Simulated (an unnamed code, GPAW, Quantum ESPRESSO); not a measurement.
# CsPbCl3: valence-band photoemission, part 4 of 8

What would valence photoemission of CsPbCl3 look like, and what sets its shape?

unnamed code, Quantum ESPRESSO 7.5 and GPAW 26.7.0; DFT, PBE, plane-wave PAW, default files, scalar-relativistic (the session's first sound run).

So far. Step 4 (With PBEsol): At this level the gap is 1.80 eV on the path. Step 5 (Quantum ESPRESSO: self-consistent run): At this level the gap is 1.94 eV on the k-mesh of the self-consistent run, which can miss the band edges.

## Step 6: Quantum ESPRESSO: denser mesh

Level of this step: DFT, PBE, plane waves, ultrasoft GBRV pseudopotentials, scalar-relativistic (Quantum ESPRESSO).

The levels for the density of states are solved on the fixed potential, without another SCF cycle.

nscf.in reads:

```
&control
  calculation = 'nscf'
  prefix = 'pes'
  outdir = './tmp'
  pseudo_dir = './pp'
  verbosity = 'high'
/
&system
  ibrav = 0
  nat = 5
  ntyp = 3
  ecutwfc = 40.0
  ecutrho = 200.0
  occupations = 'smearing'
  nbnd = 36
  smearing = 'fd'
  degauss = 0.00147
/
&electrons
  conv_thr = 3e-08
  mixing_beta = 0.5
  electron_maxstep = 120
  diago_full_acc = .true.
/
ATOMIC_SPECIES
Pb 207.2000 pb_pbe_v1.uspp.F.UPF
Cs 132.9055 cs_pbe_v1.uspp.F.UPF
Cl 35.4500 cl_pbe_v1.4.uspp.F.UPF
CELL_PARAMETERS angstrom
 5.605000000 0.000000000 0.000000000
 0.000000000 5.605000000 0.000000000
 0.000000000 0.000000000 5.605000000
ATOMIC_POSITIONS crystal
Pb 0.500000000 0.500000000 0.500000000
Cs 0.000000000 0.000000000 0.000000000
Cl 0.500000000 0.000000000 0.500000000
Cl 0.000000000 0.500000000 0.500000000
Cl 0.500000000 0.500000000 0.000000000
K_POINTS automatic
8 8 8 0 0 0
```

Launch:

```bash
> OMP_NUM_THREADS=1 mpirun -n 4 pw.x -nk 4 -in nscf.in > nscf.out
```

Output:

```text
[banner, memory and clock lines left out]
Program PWSCF v.7.5 starts

          URL

     Atomic positions and unit cell read from directory:
     ./tmp/pes.save/

     Message from routine setup:
     using ibrav=0 with symmetry is DISCOURAGED, use correct ibrav instead

     G-vector sticks info

     bravais-lattice index     =            0
     lattice parameter (alat)  =      10.5919  a.u.
     unit-cell volume          =    1188.2928 (a.u.)^3
     number of atoms/cell      =            5
     number of atomic types    =            3
     number of electrons       =        44.00
     number of Kohn-Sham states=           36
     kinetic-energy cutoff     =      40.0000  Ry
     charge density cutoff     =     200.0000  Ry
     Exchange-correlation=  SLA  PW   PBX  PBC
                           (   1   4   3   4   0   0   0)

     celldm(1)=  10.591915  celldm(2)=   0.000000  celldm(3)=   0.000000
     celldm(4)=   0.000000  celldm(5)=   0.000000  celldm(6)=   0.000000

     crystal axes: (cart. coord. in units of alat)
               a(1) = (   1.000000   0.000000   0.000000 )
               a(2) = (   0.000000   1.000000   0.000000 )
               a(3) = (   0.000000   0.000000   1.000000 )

     reciprocal axes: (cart. coord. in units 2 pi/alat)
               b(1) = (  1.000000  0.000000  0.000000 )
               b(2) = (  0.000000  1.000000  0.000000 )
               b(3) = (  0.000000  0.000000  1.000000 )

     PseudoPot. # 1 for Pb read from file:
     ./pp/pb_pbe_v1.uspp.F.UPF
     Pseudo is Ultrasoft + core correction, Zval = 14.0
     Generated by new atomic code, or converted to UPF format
     Using radial grid of  899 points,  6 beta functions with:
                l(1) =   0
                l(2) =   0
                l(3) =   1
                l(4) =   1
                l(5) =   2
                l(6) =   2
     Q(r) pseudized with  6 coefficients,  rinner =    1.000   1.000   1.000
                                                       1.000   1.000

     PseudoPot. # 2 for Cs read from file:
     ./pp/cs_pbe_v1.uspp.F.UPF
     Pseudo is Ultrasoft + core correction, Zval =  9.0
     Generated by new atomic code, or converted to UPF format
     Using radial grid of  905 points,  6 beta functions with:
                l(1) =   0
                l(2) =   0
                l(3) =   1
                l(4) =   1
                l(5) =   2
                l(6) =   2
     Q(r) pseudized with  6 coefficients,  rinner =    1.500   1.500   1.500
                                                       1.500   1.500

     PseudoPot. # 3 for Cl read from file:
     ./pp/cl_pbe_v1.4.uspp.F.UPF
     Pseudo is Ultrasoft + core correction, Zval =  7.0
     Generated by new atomic code, or converted to UPF format
     Using radial grid of  909 points,  6 beta functions with:
                l(1) =   0
                l(2) =   0
                l(3) =   1
                l(4) =   1
                l(5) =   2
                l(6) =   2
     Q(r) pseudized with  8 coefficients,  rinner =    1.300   1.300   1.300
                                                       1.300   1.300

     atomic species   valence    mass     pseudopotential
     Pb               14.00   207.20000     Pb( 1.00)
     Cs                9.00   132.90550     Cs( 1.00)
     Cl                7.00    35.45000     Cl( 1.00)

     48 Sym. Ops., with inversion, found

                                    s                        frac. trans.

      isym =  1     identity

 cryst.   s( 1) = (     1          0          0      )
                  (     0          1          0      )
                  (     0          0          1      )

 cart.    s( 1) = (  1.0000000  0.0000000  0.0000000 )
                  (  0.0000000  1.0000000  0.0000000 )
                  (  0.0000000  0.0000000  1.0000000 )

      isym =  2     180 deg rotation - cart. axis [0,0,1]

 cryst.   s( 2) = (    -1          0          0      )
                  (     0         -1          0      )
                  (     0          0          1      )

 cart.    s( 2) = ( -1.0000000  0.0000000  0.0000000 )
                  (  0.0000000 -1.0000000  0.0000000 )
                  (  0.0000000  0.0000000  1.0000000 )

      isym =  3     180 deg rotation - cart. axis [0,1,0]

 cryst.   s( 3) = (    -1          0          0      )
                  (     0          1          0      )
                  (     0          0         -1      )

 cart.    s( 3) = ( -1.0000000  0.0000000  0.0000000 )
                  (  0.0000000  1.0000000  0.0000000 )
                  (  0.0000000  0.0000000 -1.0000000 )

      isym =  4     180 deg rotation - cart. axis [1,0,0]

 cryst.   s( 4) = (     1          0          0      )
                  (     0         -1          0      )
                  (     0          0         -1      )

 cart.    s( 4) = (  1.0000000  0.0000000  0.0000000 )
                  (  0.0000000 -1.0000000  0.0000000 )
                  (  0.0000000  0.0000000 -1.0000000 )

      isym =  5     180 deg rotation - cart. axis [1,1,0]

 cryst.   s( 5) = (     0          1          0      )
[...]
cart.    s( 5) = (  0.0000000  1.0000000  0.0000000 )
[...]
isym =  6     180 deg rotation - cart. axis [1,-1,0]

 cryst.   s( 6) = (     0         -1          0      )
[...]
cart.    s( 6) = (  0.0000000 -1.0000000  0.0000000 )
[...]
isym =  7      90 deg rotation - cart. axis [0,0,-1]

 cryst.   s( 7) = (     0         -1          0      )
[...]
cart.    s( 7) = (  0.0000000  1.0000000  0.0000000 )
[...]
isym =  8      90 deg rotation - cart. axis [0,0,1]

 cryst.   s( 8) = (     0          1          0      )
[...]
cart.    s( 8) = (  0.0000000 -1.0000000  0.0000000 )
[...]
isym =  9     180 deg rotation - cart. axis [1,0,1]

 cryst.   s( 9) = (     0          0          1      )
[...]
cart.    s( 9) = (  0.0000000  0.0000000  1.0000000 )
[...]
isym = 10     180 deg rotation - cart. axis [-1,0,1]

 cryst.   s(10) = (     0          0         -1      )
[...]
cart.    s(10) = (  0.0000000  0.0000000 -1.0000000 )
[...]
isym = 11      90 deg rotation - cart. axis [0,1,0]

 cryst.   s(11) = (     0          0         -1      )
[...]
cart.    s(11) = (  0.0000000  0.0000000  1.0000000 )
[...]
isym = 12      90 deg rotation - cart. axis [0,-1,0]

 cryst.   s(12) = (     0          0          1      )
[...]
The potential is recalculated from file :
     ./tmp/pes.save/charge-density

     negative rho (up, down):  5.943E-02 0.000E+00
     Starting wfcs are   34 randomized atomic wfcs +    2 random wfcs

     Band Structure Calculation
     Davidson diagonalization with overlap

     Computing kpt #:     1  of     9 on this pool

     Computing kpt #:     2  of     9 on this pool

     Computing kpt #:     3  of     9 on this pool

     Computing kpt #:     4  of     9 on this pool

     Computing kpt #:     5  of     9 on this pool
     c_bands:  1 eigenvalues not converged

     Computing kpt #:     6  of     9 on this pool

     Computing kpt #:     7  of     9 on this pool

     Computing kpt #:     8  of     9 on this pool
     c_bands:  1 eigenvalues not converged

     Computing kpt #:     9  of     9 on this pool
     c_bands:  1 eigenvalues not converged

     ethr =  6.82E-11,  avg # of iterations =105.2

     End of band structure calculation

          k = 0.0000 0.0000 0.0000 (  5041 PWs)   bands (ev):

   -17.1856 -12.6395 -12.6395 -12.3964 -12.3964 -12.3964 -10.9943 -10.1183
   -10.1183  -3.9874  -3.9874  -3.9874  -2.4450  -0.4965  -0.4965  -0.4965
     1.5349   1.5349   1.5349   1.6422   1.6422   1.6422   7.5264   8.4649
     8.4649   9.3752   9.3752   9.3752  10.3650  10.3650  10.3650  12.4661
    12.4661  12.4661  12.8534  14.7889

     occupation numbers
     1.0000   1.0000   1.0000   1.0000   1.0000   1.0000   1.0000   1.0000
     1.0000   1.0000   1.0000   1.0000   1.0000   1.0000   1.0000   1.0000
     1.0000   1.0000   1.0000   1.0000   1.0000   1.0000   0.0000   0.0000
     0.0000   0.0000   0.0000   0.0000   0.0000   0.0000   0.0000   0.0000
     0.0000   0.0000   0.0000   0.0000

          k = 0.0000 0.0000 0.1250 (  5057 PWs)   bands (ev):

   -17.1853 -12.6395 -12.6246 -12.3967 -12.3967 -12.3964 -10.9756 -10.1633
   -10.1180  -3.9851  -3.9842  -3.9842  -2.6715  -0.4859  -0.4859  -0.1325
     1.5177   1.5206   1.5206   1.6262   1.6262   1.6424   7.6761   8.5708
     8.5761   9.4266   9.4266   9.4276   9.9236  10.3713  10.3713  12.2280
    12.4989  12.4989  12.8530  14.1795

     occupation numbers
     1.0000   1.0000   1.0000   1.0000   1.0000   1.0000   1.0000   1.0000
     1.0000   1.0000   1.0000   1.0000   1.0000   1.0000   1.0000   1.0000
     1.0000   1.0000   1.0000   1.0000   1.0000   1.0000   0.0000   0.0000
     0.0000   0.0000   0.0000   0.0000   0.0000   0.0000   0.0000   0.0000
     0.0000   0.0000   0.0000   0.0000

          k = 0.0000 0.0000 0.2500 (  5109 PWs)   bands (ev):

[...]
12.4538  12.4538  12.8482  13.0809

     occupation numbers
[...]
0.0000   0.0000   0.0000   0.0000

          k = 0.0000 0.0000 0.3750 (  5090 PWs)   bands (ev):

[...]
11.9588  12.1425  12.1425  12.8504

     occupation numbers
[...]
0.0000   0.0000   0.0000   0.0000

          k = 0.0000 0.0000-0.5000 (  5078 PWs)   bands (ev):

[...]
11.3397  11.8331  11.8331  12.8083

     occupation numbers
[...]
0.0000   0.0000   0.0000   0.0000

          k = 0.0000 0.1250 0.1250 (  5085 PWs)   bands (ev):

[...]
12.4672  12.5795  12.8527  14.0119

     occupation numbers
[...]
0.0000   0.0000   0.0000   0.0000

          k = 0.0000 0.1250 0.2500 (  5077 PWs)   bands (ev):

[...]
12.2162  12.5956  12.8529  13.1753

     occupation numbers
[...]
0.0000   0.0000   0.0000   0.0000

          k = 0.0000 0.1250 0.3750 (  5085 PWs)   bands (ev):

[...]
11.6335  12.2714  12.3645  12.8532

     occupation numbers
[...]
0.0000   0.0000   0.0000   0.0000

          k = 0.0000 0.1250-0.5000 (  5068 PWs)   bands (ev):

[...]
occupation numbers
[...]
k = 0.0000 0.2500 0.2500 (  5077 PWs)   bands (ev):

[...]
occupation numbers
[...]
k = 0.0000 0.2500 0.3750 (  5074 PWs)   bands (ev):

[...]
occupation numbers
[...]
k = 0.0000 0.2500-0.5000 (  5066 PWs)   bands (ev):

[...]
occupation numbers
[...]
k = 0.0000 0.3750 0.3750 (  5087 PWs)   bands (ev):

[...]
occupation numbers
[...]
k = 0.0000 0.3750-0.5000 (  5104 PWs)   bands (ev):

[...]
occupation numbers
[...]
k = 0.0000-0.5000-0.5000 (  5112 PWs)   bands (ev):

[...]
occupation numbers
[...]
k = 0.1250 0.1250 0.1250 (  5086 PWs)   bands (ev):

[...]
occupation numbers
[...]
k = 0.1250 0.1250 0.2500 (  5082 PWs)   bands (ev):

[...]
k = 0.1250 0.1250 0.3750 (  5081 PWs)   bands (ev):

[...]
k = 0.1250 0.1250-0.5000 (  5090 PWs)   bands (ev):

[...]
k = 0.1250 0.2500 0.2500 (  5083 PWs)   bands (ev):

[...]
k = 0.1250 0.2500 0.3750 (  5073 PWs)   bands (ev):

[...]
k = 0.1250 0.2500-0.5000 (  5076 PWs)   bands (ev):

[...]
k = 0.1250 0.3750 0.3750 (  5069 PWs)   bands (ev):

[...]
k = 0.1250 0.3750-0.5000 (  5076 PWs)   bands (ev):

[...]
k = 0.1250-0.5000-0.5000 (  5080 PWs)   bands (ev):

[...]
k = 0.2500 0.2500 0.2500 (  5070 PWs)   bands (ev):

[...]
k = 0.2500 0.2500 0.3750 (  5063 PWs)   bands (ev):

[...]
k = 0.2500 0.2500-0.5000 (  5088 PWs)   bands (ev):

[...]
occupation numbers
[...]
k = 0.2500 0.3750 0.3750 (  5066 PWs)   bands (ev):

[...]
occupation numbers
[...]
k = 0.2500 0.3750-0.5000 (  5062 PWs)   bands (ev):

[...]
occupation numbers
[...]
k = 0.2500-0.5000-0.5000 (  5088 PWs)   bands (ev):

[...]
occupation numbers
[...]
k = 0.3750 0.3750 0.3750 (  5052 PWs)   bands (ev):

[...]
12.3587  12.3587  12.8566  12.8905

     occupation numbers
[...]
0.0000   0.0000   0.0000   0.0000

          k = 0.3750 0.3750-0.5000 (  5062 PWs)   bands (ev):

[...]
12.1873  12.4856  12.9329  12.9829

     occupation numbers
[...]
0.0000   0.0000   0.0000   0.0000

          k = 0.3750-0.5000-0.5000 (  5056 PWs)   bands (ev):

[...]
12.1669  12.4831  12.8577  13.0545

     occupation numbers
[...]
0.0000   0.0000   0.0000   0.0000

          k =-0.5000-0.5000-0.5000 (  5040 PWs)   bands (ev):

   -17.1800 -12.4617 -12.4617 -12.3995 -12.3995 -12.3995 -10.5662 -10.5662
   -10.5662  -4.8680  -4.0412  -4.0412  -4.0412   0.9696   0.9696   0.9696
     1.4231   1.4231   1.9619   1.9619   1.9619   4.1755   6.1186   6.1186
     6.1186   9.2849   9.7364   9.7364   9.7364  10.9443  10.9443  12.3532
    12.3532  12.3532  12.8584  13.1704

     occupation numbers
     1.0000   1.0000   1.0000   1.0000   1.0000   1.0000   1.0000   1.0000
     1.0000   1.0000   1.0000   1.0000   1.0000   1.0000   1.0000   1.0000
     1.0000   1.0000   1.0000   1.0000   1.0000   1.0000   0.0000   0.0000
     0.0000   0.0000   0.0000   0.0000   0.0000   0.0000   0.0000   0.0000
     0.0000   0.0000   0.0000   0.0000

     the Fermi energy is     4.8718 ev
     (compare with:     4.8718 eV, computed in scf)

     XML data file, pseudopotentials, collected wavefunctions

```

(Part 4 of 8 ends here.)

[Logs are printed without paths, hosts, clocks, repeated set-up lines and the standing remarks that a program may print on its own settings, such as how far it seeks lower states.]

[Hosts, paths, dates, database ids (printed as entryN), source tags and the programs' standing remarks are cut or masked in the printed files.]

[Maps of the electrostatic potential energy from the unnamed code leave out the sawtooth potential of an applied field or a dipole correction, so their vacuum need not be flat; work functions include it.]

[Peak lists hold at most the 14 tallest peaks of each spectrum; further lines can be left out.]
